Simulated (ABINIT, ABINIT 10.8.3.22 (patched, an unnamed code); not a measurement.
# Quasiparticle gap of CsCaH3 (Pm-3m) in ABINIT

How does a plane-wave GW calculation on CsCaH3 (Pm-3m) run from the first input to the gap?

Method: LDA and many-body steps on it, plane waves, in ABINIT 10.8.3.22 (patched build).

### 1. The starting structure

Symmetry: Pm-3m, No. 221, cubic system. The conventional cell has a = 4.621 Å, b = 4.621 Å, c = 4.621 Å, α = 90.00°, β = 90.00°, γ = 90.00°. Nearest to Cs lie 12 H at 3.27 Å. Nearest to Ca lie 6 H at 2.31 Å. H has 2 Ca at 2.31 Å and 8 H at 3.27 Å and 4 Cs at 3.27 Å nearest. Farther neighbours are not listed.

Structure file:

```cif
data_structure
_symmetry_space_group_name_H-M 'Pm-3m'
_symmetry_Int_Tables_number 221
_cell_length_a 4.6212
_cell_length_b 4.6212
_cell_length_c 4.6212
_cell_angle_alpha 90.000
_cell_angle_beta 90.000
_cell_angle_gamma 90.000
_cell_volume 98.69
loop_
_atom_site_label
_atom_site_type_symbol
_atom_site_symmetry_multiplicity
_atom_site_Wyckoff_symbol
_atom_site_fract_x
_atom_site_fract_y
_atom_site_fract_z
_atom_site_occupancy
Cs1 Cs 1 a 0.00000 0.00000 0.00000 1
Ca1 Ca 1 b 0.50000 0.50000 0.50000 1
H1 H 3 c 0.50000 0.00000 0.50000 1
```

The cell and positions are those that the Materials Project relaxed with its own functionals (PBE, PBE+U or r2SCAN), kept fixed. Spin-orbit coupling is left out unless a step names it.

### 2. Ground state

This step: ABINIT 10.8.3.22 (patched build); DFT, LDA, plane waves, norm-conserving pseudopotentials.

The ground-state density comes first.

run.abi

```
acell 3*1.0 Angstrom
rprim 
  4.621186000000 0.000000000000 0.000000000000
  0.000000000000 4.621186000000 0.000000000000
  0.000000000000 0.000000000000 4.621186000000
ntypat 3
znucl 55 20 1
natom 5
typat 1 2 3 3 3
xred 
  0.000000000000 0.000000000000 0.000000000000
  0.500000000000 0.500000000000 0.500000000000
  0.500000000000 0.000000000000 0.500000000000
  0.000000000000 0.500000000000 0.500000000000
  0.500000000000 0.500000000000 0.000000000000
pp_dirpath "pseudos"
pseudos "Cs.upf, Ca.upf, H.upf"
ecut 31
ngkpt 4 4 4
nshiftk 1
shiftk 0 0 0
kptopt 1
chksymbreak 0
nband 17
occopt 1
tolvrs 1e-10
nstep 60
prtwf 0
optforces 0
optstress 0
indata_prefix "in"
outdata_prefix "out"
tmpdata_prefix "tmp"
```

Started as:

```bash
abinit run.abi > log
```

Numbers of over 12 decimals in the logs are rounded to 6 here.

Output:

```text
.Version 10.8.3.22 of ABINIT. v10.8.2 released Aug 2026.

 Symmetries : space group Pm -3 m (#221); Bravais cP (primitive cubic)
================================================================================
 Values of the parameters that define the memory need of the present run
     intxc =       0    ionmov =       0      iscf =       7    lmnmax =       8
     lnmax =       8     mgfft =      45  mpssoang =       4    mqgrid =    3001
     natom =       5  nloc_mem =       1    nspden =       1   nspinor =       1
    nsppol =       1      nsym =      48    n1xccc =    2501    ntypat =       3
    occopt =       1   xclevel =       1
-    mband =          17        mffmem =           1         mkmem =          10
       mpw =        5512          nfft =       91125          nkpt =          10
================================================================================
  Rough estimation (10% accuracy) of disk space for files :
================================================================================

--------------------------------------------------------------------------------
------------- Echo of variables that govern the present computation ------------
--------------------------------------------------------------------------------
 -outvars: echo values of preprocessed input variables --------
            acell      1.8897261259E+00  1.8897261259E+00  1.8897261259E+00 Bohr

      chksymbreak           0
             ecut      3.10000000E+01 Hartree
-          fftalg         112

              ixc       -1012
              kpt      0.00000000E+00  0.00000000E+00  0.00000000E+00
                       2.50000000E-01  0.00000000E+00  0.00000000E+00
                       5.00000000E-01  0.00000000E+00  0.00000000E+00
                       2.50000000E-01  2.50000000E-01  0.00000000E+00
                       5.00000000E-01  2.50000000E-01  0.00000000E+00
                       5.00000000E-01  5.00000000E-01  0.00000000E+00
                       2.50000000E-01  2.50000000E-01  2.50000000E-01
                       5.00000000E-01  2.50000000E-01  2.50000000E-01
                       5.00000000E-01  5.00000000E-01  2.50000000E-01
                       5.00000000E-01  5.00000000E-01  5.00000000E-01
         kptrlatt        4    0    0      0    4    0      0    0    4
          kptrlen      3.49311037E+01
P           mkmem          10
            natom           5
            nband          17
            ngfft          45      45      45
             nkpt          10
            nstep          60
             nsym          48
           ntypat           3
              occ      2.000000  2.000000  2.000000  2.000000  2.000000  2.000000
                       2.000000  2.000000  2.000000  2.000000  2.000000  0.000000
                       0.000000  0.000000  0.000000  0.000000  0.000000
        optforces           0
        optstress           0
            prtwf           0
            rprim      4.6211860000E+00  0.0000000000E+00  0.0000000000E+00
                       0.0000000000E+00  4.6211860000E+00  0.0000000000E+00
[...]
spgroup         221

           tolvrs      1.00000000E-10

             xred      0.0000000000E+00  0.0000000000E+00  0.0000000000E+00
[...]
znucl       55.00000   20.00000    1.00000

================================================================================

 chkinp: Checking input parameters for consistency.

================================================================================
== DATASET  1 ==================================================================
-   mpi_nproc: 1, omp_nthreads: -1 (-1 if OMP is not activated)

--- !DatasetInfo
iteration_state: {dtset: 1, }
dimensions: {natom: 5, nkpt: 10, mband: 17, nsppol: 1, nspinor: 1, nspden: 1, mpw: 5512, }
cutoff_energies: {ecut:  31.0, pawecutdg:  -1.0, }
electrons: {nelect:   2.20000000E+01, charge:   0.00000000E+00, occopt:   1.00000000E+00, tsmear:   1.00000000E-02, }

 Real(R)+Recip(G) space primitive vectors, cartesian coordinates (Bohr,Bohr^-1):
 R(1)=  8.7327759  0.0000000  0.0000000  G(1)=  0.1145111  0.0000000  0.0000000
 R(2)=  0.0000000  8.7327759  0.0000000  G(2)=  0.0000000  0.1145111  0.0000000
 R(3)=  0.0000000  0.0000000  8.7327759  G(3)=  0.0000000  0.0000000  0.1145111
 Unit cell volume ucvol=  6.6597350E+02 bohr^3
 Angles (23,13,12)=  9.00000000E+01  9.00000000E+01  9.00000000E+01 degrees

 getcut: wavevector=  0.0000  0.0000  0.0000  ngfft=  45  45  45
         ecut(hartree)=     31.000   => boxcut(ratio)=   2.01027

--- Pseudopotential description ------------------------------------------------
- Cs Generated using ONCVPSP code by D. R. Hamann
- 55.00000   9.00000  201201                  znucl, zion, pspdat
12 -1012 3 -1 2328                            pspcod,pspxc,lmax,lloc,mmax
     nproj     2     2     2     2
  pspatm : epsatm=   21.68725381
         --- l  ekb(1:nproj) -->
[...]
pspatm: atomic psp has been read  and splines computed

- Ca Generated using ONCVPSP code by D. R. Hamann
- 20.00000  10.00000  180309                  znucl, zion, pspdat
12 -1012 2 -1 1724                            pspcod,pspxc,lmax,lloc,mmax
     nproj     2     2     2     0
  pspatm : epsatm=   12.51424511
         --- l  ekb(1:nproj) -->
[...]
pspatm: atomic psp has been read  and splines computed

- H Generated using ONCVPSP code by D. R. Hamann
-  1.00000   1.00000  180309                  znucl, zion, pspdat
12 -1012 1 -1 1180                            pspcod,pspxc,lmax,lloc,mmax
     nproj     2     1     0     0
  pspatm : epsatm=    0.35439867
         --- l  ekb(1:nproj) -->
[...]
1   -0.275071
 pspatm: atomic psp has been read  and splines computed

   7.75823288E+02                                ecore*ucvol(ha*bohr**3)
--------------------------------------------------------------------------------

_setup2: Arith. and geom. avg. npw (full set) are    5489.672    5489.638

================================================================================

--- !BeginCycle
iteration_state: {dtset: 1, }
solver: {iscf: 7, nstep: 60, nline: 4, wfoptalg: 0, }
tolerances: {tolvrs: 1.00E-10, }

     iter   Etot(hartree)      deltaE(h)  residm     vres2
 ETOT  1  -63.845048698326    -6.385E+01 4.024E-02 2.695E+02
 ETOT  2  -63.913266481335    -6.822E-02 2.058E-02 2.141E+01
 ETOT  3  -63.914972730578    -1.706E-03 4.691E-03 4.317E+00
 ETOT  4  -63.915210542541    -2.378E-04 8.955E-04 1.204E-01
 ETOT  5  -63.915222260303    -1.172E-05 5.826E-04 1.785E-03
 ETOT  6  -63.915222550824    -2.905E-07 4.881E-04 7.850E-05
 ETOT  7  -63.915222566286    -1.546E-08 2.845E-04 1.053E-06
 ETOT  8  -63.915222566842    -5.561E-10 2.483E-04 2.744E-08
 ETOT  9  -63.915222566877    -3.428E-11 1.248E-04 2.655E-09
 ETOT 10  -63.915222566879    -2.494E-12 1.334E-04 4.592E-11

 At SCF step   10       vres2   =  4.59E-11 < tolvrs=  1.00E-10 =>converged.

--- !ResultsGS
iteration_state: {dtset: 1, }
comment   : Summary of ground state results
lattice_vectors:
- [  8.7327759,   0.0000000,   0.0000000, ]
- [  0.0000000,   8.7327759,   0.0000000, ]
- [  0.0000000,   0.0000000,   8.7327759, ]
lattice_lengths: [   8.73278,    8.73278,    8.73278, ]
lattice_angles: [ 90.000,  90.000,  90.000, ] # degrees, (23, 13, 12)
lattice_volume:   6.6597350E+02
convergence: {deltae: -2.494E-12, res2:  4.592E-11, residm:  1.334E-04, diffor:  0.000E+00, }
etotal    :  -6.39152226E+01
entropy   :   0.00000000E+00
fermie    :   5.12095198E-02
cartesian_stress_tensor: null
pressure_GPa: null
xred      :
- [  0.0000E+00,   0.0000E+00,   0.0000E+00, Cs]
- [  5.0000E-01,   5.0000E-01,   5.0000E-01, Ca]
- [  5.0000E-01,   0.0000E+00,   5.0000E-01,  H]
- [  0.0000E+00,   5.0000E-01,   5.0000E-01,  H]
- [  5.0000E-01,   5.0000E-01,   0.0000E+00,  H]
cartesian_forces: null
force_length_stats: {min: null, max: null, mean: null, }

 Integrated electronic density in atomic spheres:
 ------------------------------------------------
 Atom  Sphere_radius  Integrated_density
[...]
================================================================================

 ----iterations are completed or convergence reached----

 Mean square residual over all n,k,spin=   22.168E-07; max=  13.339E-05
 reduced coordinates (array xred) for    5 atoms
       0.000000000000      0.000000000000      0.000000000000
       0.500000000000      0.500000000000      0.500000000000
       0.500000000000      0.000000000000      0.500000000000
       0.000000000000      0.500000000000      0.500000000000
       0.500000000000      0.500000000000      0.000000000000
 rms dE/dt=  0.0000E+00; max dE/dt=  0.0000E+00; dE/dt below (all hartree)
    1       0.000000000000      0.000000000000      0.000000000000
    2       0.000000000000      0.000000000000      0.000000000000
    3       0.000000000000      0.000000000000      0.000000000000
    4       0.000000000000      0.000000000000      0.000000000000
    5       0.000000000000      0.000000000000      0.000000000000

 cartesian coordinates (angstrom) at end:
    1      0.000000     0.000000     0.000000
    2      2.310593     2.310593     2.310593
    3      2.310593     0.000000     2.310593
    4      0.000000     2.310593     2.310593
    5      2.310593     2.310593     0.000000
 length scales=  1.889726125908  1.889726125908  1.889726125908 bohr
              =  1.000000000000  1.000000000000  1.000000000000 angstroms
 prteigrs : about to open file out_EIG
 Fermi (or HOMO) energy (hartree) =   0.05121   Average Vxc (hartree)=  -0.31350
 Eigenvalues (hartree) for nkpt=  10  k points:
 kpt#   1, nband= 17, wtk=  0.01563, kpt=  0.0000  0.0000  0.0000 (reduced coord)
  -1.36920   -0.69136   -0.67997   -0.67997   -0.67997   -0.20090   -0.20090   -0.20090
  -0.05192    0.02667    0.02667    0.24832    0.24832    0.24832    0.28335    0.28335
   0.31159
 prteigrs : prtvol=0 or 1, do not print more k-points.

--- !EnergyTerms
iteration_state     : {dtset: 1, }
comment             : Components of total free energy in Hartree
kinetic             :  1.99322127559892E+01
hartree             :  1.30347472751295E+01
xc                  : -1.51316707034036E+01
Ewald energy        : -4.04864643126686E+01
psp_core            :  1.16494618369918E+00
local_psp           : -4.87161103033824E+01
non_local_psp       :  6.28711653775761E+00
total_energy        : -6.39152225668792E+01
total_energy_eV     : -1.73922180826519E+03
band_energy         : -9.30929150231175E+00

== END DATASET(S) ==============================================================
================================================================================

 -outvars: echo values of variables after computation  --------
           etotal     -6.3915222567E+01
            nband          17
             nkpt          10
          spgroup         221
 [... the other variables as echoed above ...]

 Calculation completed.
```

Wall time 28 s (1 MPI rank of Arm Neoverse V1, shared host); peak memory 0.08 GiB.

Numbers from this step:

```yaml
total_energy: -1739.2218 eV
gap: 2.810 eV
k_of_the_valence_top: 0.5, 0.5, 0
k_of_the_conduction_bottom: 0.5, 0.5, 0
least_direct_gap: 2.810 eV
```

The gap is direct, at (0.500, 0.500, 0.000).

(Continued in part 2 of 3.)

[Paths, hosts, dates, memory and timing lines, banners, echoed tables and standing remarks are left out of the program output.]

[Logs are printed without paths, hosts, clocks, repeated set-up lines and the standing remarks that a program may print on its own settings, such as how far it seeks lower states.]

[Runs of the session that timed out or met a known fault of the program may be left out.]

[Hosts, paths, dates, database ids (printed as entryN), source tags and the programs' standing remarks are cut or masked in the printed files.]

[G0W0 gaps are taken among the corrected bands and points alone; a level outside them can change the order at an edge.]

[Where the unnamed code stands beside ABINIT at settings called matched, ABINIT's density can come from a denser mesh and the files from another edition; pairs whose starting gaps differed by over 0.03 eV were left out, so agreement reads better than it is.]
